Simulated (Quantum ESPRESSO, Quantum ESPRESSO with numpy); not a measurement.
# ZnO (zincite): band edges, effective masses and transport, part 6 of 6

Aim: where do the bands of ZnO (zincite) have their extrema, how heavy are electrons and holes, and what Seebeck coefficient follows?

Quantum ESPRESSO 7.5; DFT PBEsol, scalar-relativistic, plane waves, GBRV ultrasoft pseudopotentials.

So far. Step 6 (Bands along a path): The path shows a direct gap of 0.72 eV (valence top at Γ, conduction bottom at Γ). Step 7 (Effective masses): The refined gap is 0.722 eV, within a few meV of the value on the ground-state mesh.

## (8) Boltzmann transport at constant relaxation time (continued)

Rigid bands, constant relaxation time; rows that the mesh does not resolve are left out; y agrees with x. Transport, by row:

| T (K) | doping (cm^-3, + holes) | mu - E_VBM (eV) | S x (uV/K) | S z (uV/K) | sigma/tau x (1/(Ω m s)) | sigma/tau z (1/(Ω m s)) | kappa_e/tau x (W/(m K s)) | kappa_e/tau z (W/(m K s)) | S² sigma/tau x (W/(m K² s)) | S² sigma/tau z (W/(m K² s)) | R_H, B along z (cm³/C) | Lorenz number (1e-8 V²/K²) | conductivity mass (m_e) | minority/majority carriers | mean S with tau ~ 1/DOS (uV/K) |
| --- | --- | --- | --- | --- | --- | --- | --- | --- | --- | --- | --- | --- | --- | --- | --- |
| 300 | -1.00e21 | 1.907 | -12 | -9.1 | 5.90e19 | 6.22e19 | 4.37e14 | 4.54e14 | 8.44e9 | 5.20e9 | -0.00627 | 2.45 | 0.469 | 1.20e-33 | -0.9 |
| 300 | -3.00e20 | 1.401 | -15.3 | -17 | 2.45e19 | 2.74e19 | 1.81e14 | 1.95e14 | 5.76e9 | 7.94e9 | -0.021 | 2.43 | 0.332 | 1.20e-24 | -5.4 |
| 300 | -1.00e20 | 1.112 | -27.2 | -27.6 | 1.08e19 | 1.12e19 | 7.77e13 | 8.26e13 | 8.04e9 | 8.57e9 | -0.0624 | 2.41 | 0.257 | 2.70e-19 | -11.9 |
| 300 | 1.00e17 | 0.1852 | 829.9 | 841 | 1.62e15 | 1.02e15 | 8.88e9 | 6.26e9 | 1.12e9 | 7.23e8 | 109 | 1.88 | 1.98 | 1.50e-8 | 780 |
| 300 | 1.00e18 | 0.1256 | 631.5 | 642.7 | 1.62e16 | 1.02e16 | 8.88e10 | 6.26e10 | 6.47e9 | 4.22e9 | 10.9 | 1.88 | 1.98 | 1.50e-10 | 581.7 |
| 300 | 3.00e18 | 0.0971 | 537 | 548.1 | 4.87e16 | 3.06e16 | 2.67e11 | 1.88e11 | 1.40e10 | 9.21e9 | 3.63 | 1.88 | 1.98 | 1.60e-11 | 487.2 |
| 300 | 1.00e19 | 0.0654 | 433.6 | 444.8 | 1.62e17 | 1.02e17 | 8.91e11 | 6.28e11 | 3.05e10 | 2.02e10 | 1.08 | 1.88 | 1.98 | 1.40e-12 | 384 |
| 300 | 3.00e19 | 0.0357 | 340.1 | 351.5 | 4.85e17 | 3.07e17 | 2.69e12 | 1.90e12 | 5.62e10 | 3.79e10 | 0.357 | 1.9 | 1.98 | 1.50e-13 | 291 |
| 300 | 1.00e20 | -2.00e-4 | 240.5 | 252.3 | 1.60e18 | 1.03e18 | 9.15e12 | 6.49e12 | 9.28e10 | 6.54e10 | 0.103 | 1.95 | 2 | 1.10e-14 | 192.7 |
| 300 | 3.00e20 | -0.0413 | 157.5 | 170.3 | 4.68e18 | 3.09e18 | 2.86e13 | 2.06e13 | 1.16e11 | 8.96e10 | 0.0312 | 2.08 | 2.04 | 7.60e-16 | 111.6 |
| 300 | 1.00e21 | -0.1095 | 91.4 | 105.1 | 1.42e19 | 1.03e19 | 9.77e13 | 7.53e13 | 1.18e11 | 1.14e11 | 0.00799 | 2.34 | 2.19 | 1.60e-17 | 50.5 |
| 600 | -3.00e20 | 1.396 | -32.7 | -33.6 | 2.45e19 | 2.70e19 | 3.54e14 | 3.87e14 | 2.61e10 | 3.05e10 | -0.0209 | 2.4 | 0.334 | 2.50e-12 | -9.3 |
| 600 | -1.00e20 | 1.103 | -54.8 | -58.6 | 1.06e19 | 1.11e19 | 1.48e14 | 1.56e14 | 3.19e10 | 3.82e10 | -0.0631 | 2.33 | 0.261 | 2.20e-9 | -18.7 |
| 600 | -3.00e19 | 0.9062 | -99.6 | -104.1 | 3.97e18 | 3.92e18 | 5.09e13 | 5.15e13 | 3.94e10 | 4.25e10 | -0.211 | 2.15 | 0.214 | 3.30e-7 | -46.4 |
| 600 | -3.00e18 | 0.7099 | -255.4 | -258.9 | 4.66e17 | 4.45e17 | 5.24e12 | 5.18e12 | 3.04e10 | 2.99e10 | -2.12 | 1.9 | 0.184 | 1.40e-4 | -199.9 |
| 600 | -1.00e18 | 0.6462 | -345.4 | -349 | 1.58e17 | 1.51e17 | 1.78e12 | 1.74e12 | 1.88e10 | 1.83e10 | -6.36 | 1.89 | 0.182 | 0.0015 | -288.1 |
| 600 | -1.00e17 | 0.5306 | -512.7 | -520.4 | 1.83e16 | 1.74e16 | 5.24e11 | 4.37e11 | 4.81e9 | 4.71e9 | -54.6 | 4.59 | - | 0.12 | -472.2 |
| 600 | 1.00e17 | 0.4219 | -11 | -115 | 3.90e15 | 3.33e15 | 1.57e12 | 1.31e12 | 473000 | 44000000 | -133 | 66.6 | - | 0.12 | -641.6 |
| 600 | 1.00e18 | 0.3095 | 705.5 | 717.5 | 1.50e16 | 1.08e16 | 5.75e11 | 5.33e11 | 7.45e9 | 5.57e9 | 7.73 | 6.88 | 2.08 | 0.0016 | -279.6 |
| 600 | 3.00e18 | 0.2527 | 635.5 | 655.8 | 4.42e16 | 3.18e16 | 6.56e11 | 5.56e11 | 1.78e10 | 1.37e10 | 3.01 | 2.59 | 2.11 | 1.80e-4 | 344.7 |
| 600 | 1.00e19 | 0.1902 | 534.8 | 556.1 | 1.47e17 | 1.06e17 | 1.77e12 | 1.45e12 | 4.20e10 | 3.27e10 | 0.917 | 2.09 | 2.12 | 1.60e-5 | 452.5 |
| 600 | 3.00e19 | 0.1326 | 441 | 462.3 | 4.40e17 | 3.17e17 | 5.22e12 | 4.25e12 | 8.55e10 | 6.78e10 | 0.305 | 2.04 | 2.12 | 1.70e-6 | 379.9 |
| 600 | 1.00e20 | 0.0674 | 339.3 | 360.6 | 1.46e18 | 1.06e18 | 1.74e13 | 1.42e13 | 1.68e11 | 1.38e11 | 0.0904 | 2.05 | 2.13 | 1.50e-7 | 281.1 |
| 600 | 3.00e20 | 0.0026 | 250.3 | 271.5 | 4.30e18 | 3.19e18 | 5.24e13 | 4.29e13 | 2.70e11 | 2.35e11 | 0.0292 | 2.09 | 2.15 | 1.40e-8 | 193.9 |
| 600 | 1.00e21 | -0.0852 | 164.1 | 183.9 | 1.37e19 | 1.09e19 | 1.74e14 | 1.45e14 | 3.70e11 | 3.68e11 | 0.00831 | 2.15 | 2.21 | 7.70e-10 | 114.8 |
| 900 | -3.00e20 | 1.386 | -49.2 | -50.1 | 2.42e19 | 2.66e19 | 5.16e14 | 5.57e14 | 5.86e10 | 6.69e10 | -0.0211 | 2.35 | 0.338 | 4.60e-8 | -12.9 |
| 900 | -1.00e20 | 1.088 | -81.3 | -86.1 | 1.04e19 | 1.09e19 | 2.08e14 | 2.19e14 | 6.85e10 | 8.07e10 | -0.0637 | 2.23 | 0.267 | 6.40e-6 | -30.3 |
| 900 | -3.00e19 | 0.8805 | -140.9 | -146.7 | 3.75e18 | 3.76e18 | 6.89e13 | 7.10e13 | 7.44e10 | 8.08e10 | -0.214 | 2.06 | 0.225 | 3.10e-4 | -78.4 |
| 900 | -1.00e19 | 0.7529 | -215.6 | -221.2 | 1.37e18 | 1.34e18 | 2.45e13 | 2.49e13 | 6.35e10 | 6.57e10 | -0.64 | 2.01 | 0.208 | 0.0048 | -153 |
| 900 | -3.00e18 | 0.6473 | -300.1 | -306.6 | 4.52e17 | 4.40e17 | 1.12e13 | 1.07e13 | 4.07e10 | 4.14e10 | -2 | 2.73 | - | 0.059 | -245.2 |
| 900 | -1.00e18 | 0.5812 | -337.7 | -348.8 | 2.11e17 | 2.04e17 | 1.17e13 | 1.04e13 | 2.41e10 | 2.49e10 | -4.2 | 5.99 | - | 0.31 | -312.6 |
| 900 | -1.00e17 | 0.5394 | -320.1 | -340.2 | 1.33e17 | 1.27e17 | 1.55e13 | 1.34e13 | 1.36e10 | 1.47e10 | -6.32 | 12.6 | - | 0.88 | -357.7 |
| 900 | 1.00e17 | 0.5296 | -305.8 | -329.3 | 1.20e17 | 1.15e17 | 1.67e13 | 1.44e13 | 1.12e10 | 1.24e10 | -6.81 | 15 | - | 0.88 | -367.9 |
| 900 | 1.00e18 | 0.4888 | -179.2 | -221.5 | 8.47e16 | 7.88e16 | 2.25e13 | 1.97e13 | 2.72e9 | 3.87e9 | -7.97 | 28.9 | - | 0.31 | -411.5 |
| 900 | 3.00e18 | 0.4273 | 201.9 | 150.8 | 7.39e16 | 6.40e16 | 2.56e13 | 2.38e13 | 3.01e9 | 1.46e9 | -4.02 | 39.4 | - | 0.064 | -466.7 |
| 900 | 1.00e19 | 0.3383 | 518.9 | 521.6 | 1.49e17 | 1.20e17 | 1.47e13 | 1.43e13 | 4.00e10 | 3.27e10 | 0.363 | 11.7 | 2.04 | 0.0065 | -431.1 |
| 900 | 3.00e19 | 0.253 | 494.2 | 512.5 | 4.18e17 | 3.34e17 | 1.17e13 | 1.04e13 | 1.02e11 | 8.77e10 | 0.269 | 3.21 | 2.17 | 7.30e-4 | -17.9 |
| 900 | 1.00e20 | 0.1575 | 400.1 | 420.1 | 1.38e18 | 1.10e18 | 2.57e13 | 2.14e13 | 2.21e11 | 1.95e11 | 0.086 | 2.1 | 2.19 | 6.40e-5 | 277 |
| 900 | 3.00e20 | 0.0664 | 309.2 | 328.7 | 4.10e18 | 3.33e18 | 7.37e13 | 6.07e13 | 3.92e11 | 3.60e11 | 0.0285 | 2.01 | 2.2 | 6.60e-6 | 244.5 |
| 900 | 1.00e21 | -0.0468 | 214.9 | 232 | 1.34e19 | 1.13e19 | 2.43e14 | 2.02e14 | 6.17e11 | 6.07e11 | 0.00839 | 2.01 | 2.23 | 4.60e-7 | 161.8 |

Mean of the diagonal. Table of Seebeck coefficient by p-type doping:

| p-type doping (cm^-3) | 300 K (μV/K) | 600 K (μV/K) | 900 K (μV/K) |
| --- | --- | --- | --- |
| 1.0e17 | 834 | -45.7 | -314 |
| 1.0e18 | 635 | 710 | -193 |
| 3.0e18 | 541 | 642 | 185 |
| 1.0e19 | 437 | 542 | 520 |
| 3.0e19 | 344 | 448 | 500 |
| 1.0e20 | 244 | 346 | 407 |
| 3.0e20 | 162 | 257 | 316 |
| 1.0e21 | 96 | 171 | 221 |

Table of density of states by energy, zero at the valence-band maximum; read off at these points:

| energy (eV) | density of states (states/eV/cell) |
| --- | --- |
| -1.5 | 3.61 |
| -1.4 | 4.36 |
| -1.3 | 6.57 |
| -1.2 | 5.25 |
| -1.1 | 5.02 |
| -1.0 | 4.58 |
| -0.9 | 4.11 |
| -0.8 | 3.49 |
| -0.7 | 2.9 |
| -0.6 | 2.28 |
| -0.5 | 2.02 |
| -0.4 | 1.72 |
| -0.3 | 1.36 |
| -0.2 | 1.04 |
| -0.1 | 0.605 |
| 0.0 | 0.054 |
| 0.1 | 0 |
| 0.2 | 0 |
| 0.3 | 0 |
| 0.4 | 0 |
| 0.5 | 0 |
| 0.6 | 0 |
| 0.7 | 0 |
| 0.8 | 0.002 |
| 0.9 | 0.009 |
| 1.0 | 0.01 |
| 1.1 | 0.02 |
| 1.2 | 0.0380 |
| 1.3 | 0.036 |
| 1.4 | 0.0530 |
| 1.5 | 0.056 |
| 1.6 | 0.046 |
| 1.7 | 0.0730 |
| 1.8 | 0.072 |
| 1.9 | 0.0690 |
| 2.0 | 0.092 |
| 2.1 | 0.118 |
| 2.2 | 0.116 |

The hot, lightly doped rows show conduction by both carriers. Its onset is set by the gap, which a semilocal level does not get right.

Settings: bands on 18×18×8 points, 1205 star functions (5 a point), sums on 99×99×55; no shift of the gap.

The thermal density-of-states mass of electrons, 0.15 mₑ, differs from 0.14 mₑ from the curvature and the valley count: higher valleys or non-parabolic bands add states within kT.

## (9) What came out

```json
{"gap": "0.722 eV, direct", "valence-band maximum": "Γ", "conduction-band minimum": "Γ", "electron masses (mₑ)": "0.134, 0.134, 0.137", "hole masses along [100], from the top branch down (mₑ)": "2.57, 0.148, 2.35", "hole masses along [001], from the top branch down (mₑ)": "2.85, 2.85, 0.149", "Seebeck coefficient at 300 K, p-type 1e19 cm⁻³ (x, y, z)": "434, 434, 445 µV/K"}
```

ZnO (zincite) has a direct gap of 0.72 eV at this level, from Γ to Γ, with conductivity masses of 0.14 mₑ (from the curvature) for electrons and 2.0 mₑ (thermal average) for holes. The conduction valley is nearly isotropic. The valence top is 2-fold degenerate, so holes have several branches whose masses depend on direction. At 1e20 cm⁻³ and 300 K the power factor over τ is larger for holes, by a factor of 10; equal relaxation times are assumed, which favours heavy bands. At low doping and high temperature, carriers excited across this gap cut the Seebeck coefficient and raise the Lorenz number. In a two-band k·p picture mₑ/m* = 1 + E_P/E_g, which gives a Kane energy of 5 eV: the mass scales with the gap, so a level that opens the gap makes the electrons heavier. Between 1e17 and 1e18 cm⁻³ the Seebeck coefficient of holes falls by 198 µV/K, the (k/e) ln 10 = 198 µV/K a decade of a non-degenerate gas. The Lorenz number goes from 1.88 there (1.86 for one parabolic band at constant τ) to 2.34 at 1e21 cm⁻³, near the degenerate limit of 2.44, in 1e-8 V²/K². Semilocal functionals usually give gaps that are too small, and light masses that are too light along with them.

Comparison with the measured values:

| quantity | measured | PBEsol GBRV ultrasoft, Quantum ESPRESSO |
| --- | --- | --- |
| band gap (direct gap) (eV) | 3.4 | 0.72 (-2.68 eV) |

Measured values from arxiv:0805.4641 (2008).

Verdict: The band gap is off by -2.68 eV: a clear miss. Local and semilocal functionals usually give gaps below the measured ones. Zero-point and thermal motion shift the measured gap.

Wall times in the study that this comes from, which may hold more runs than are used here (Quantum ESPRESSO's pw.x, PBEsol, ZnO, 4 atoms, cutoff 45 Ry), all on 4 MPI ranks of Arm Neoverse V2, shared host:

| run | k-mesh | dense mesh | runs | wall time |
| --- | --- | --- | --- | --- |
| SCF | 6×6×4 | – | 1 | 5.5 s |
| cell relaxation | 9×9×6 | – | 1 | 94 s |
| SCF | 9×9×6 | – | 1 | 13 s |
| states at fixed density | 18×18×8 | 18×18×8 | 1 | 17 s |
| bands at fixed density | – | – | 2 | 7.7 to 13 s each |

Each time is that of one step. Some steps read the files of earlier runs, which need not all be listed here.

[Launcher and loader lines and one remark on files are left out of these logs.]

[Logs are printed without paths, hosts, clocks, repeated set-up lines and the standing remarks that a program may print on its own settings, such as how far it seeks lower states.]

[Hosts, paths, dates, database ids (printed as entryN), source tags and the programs' standing remarks are cut or masked in the printed files.]
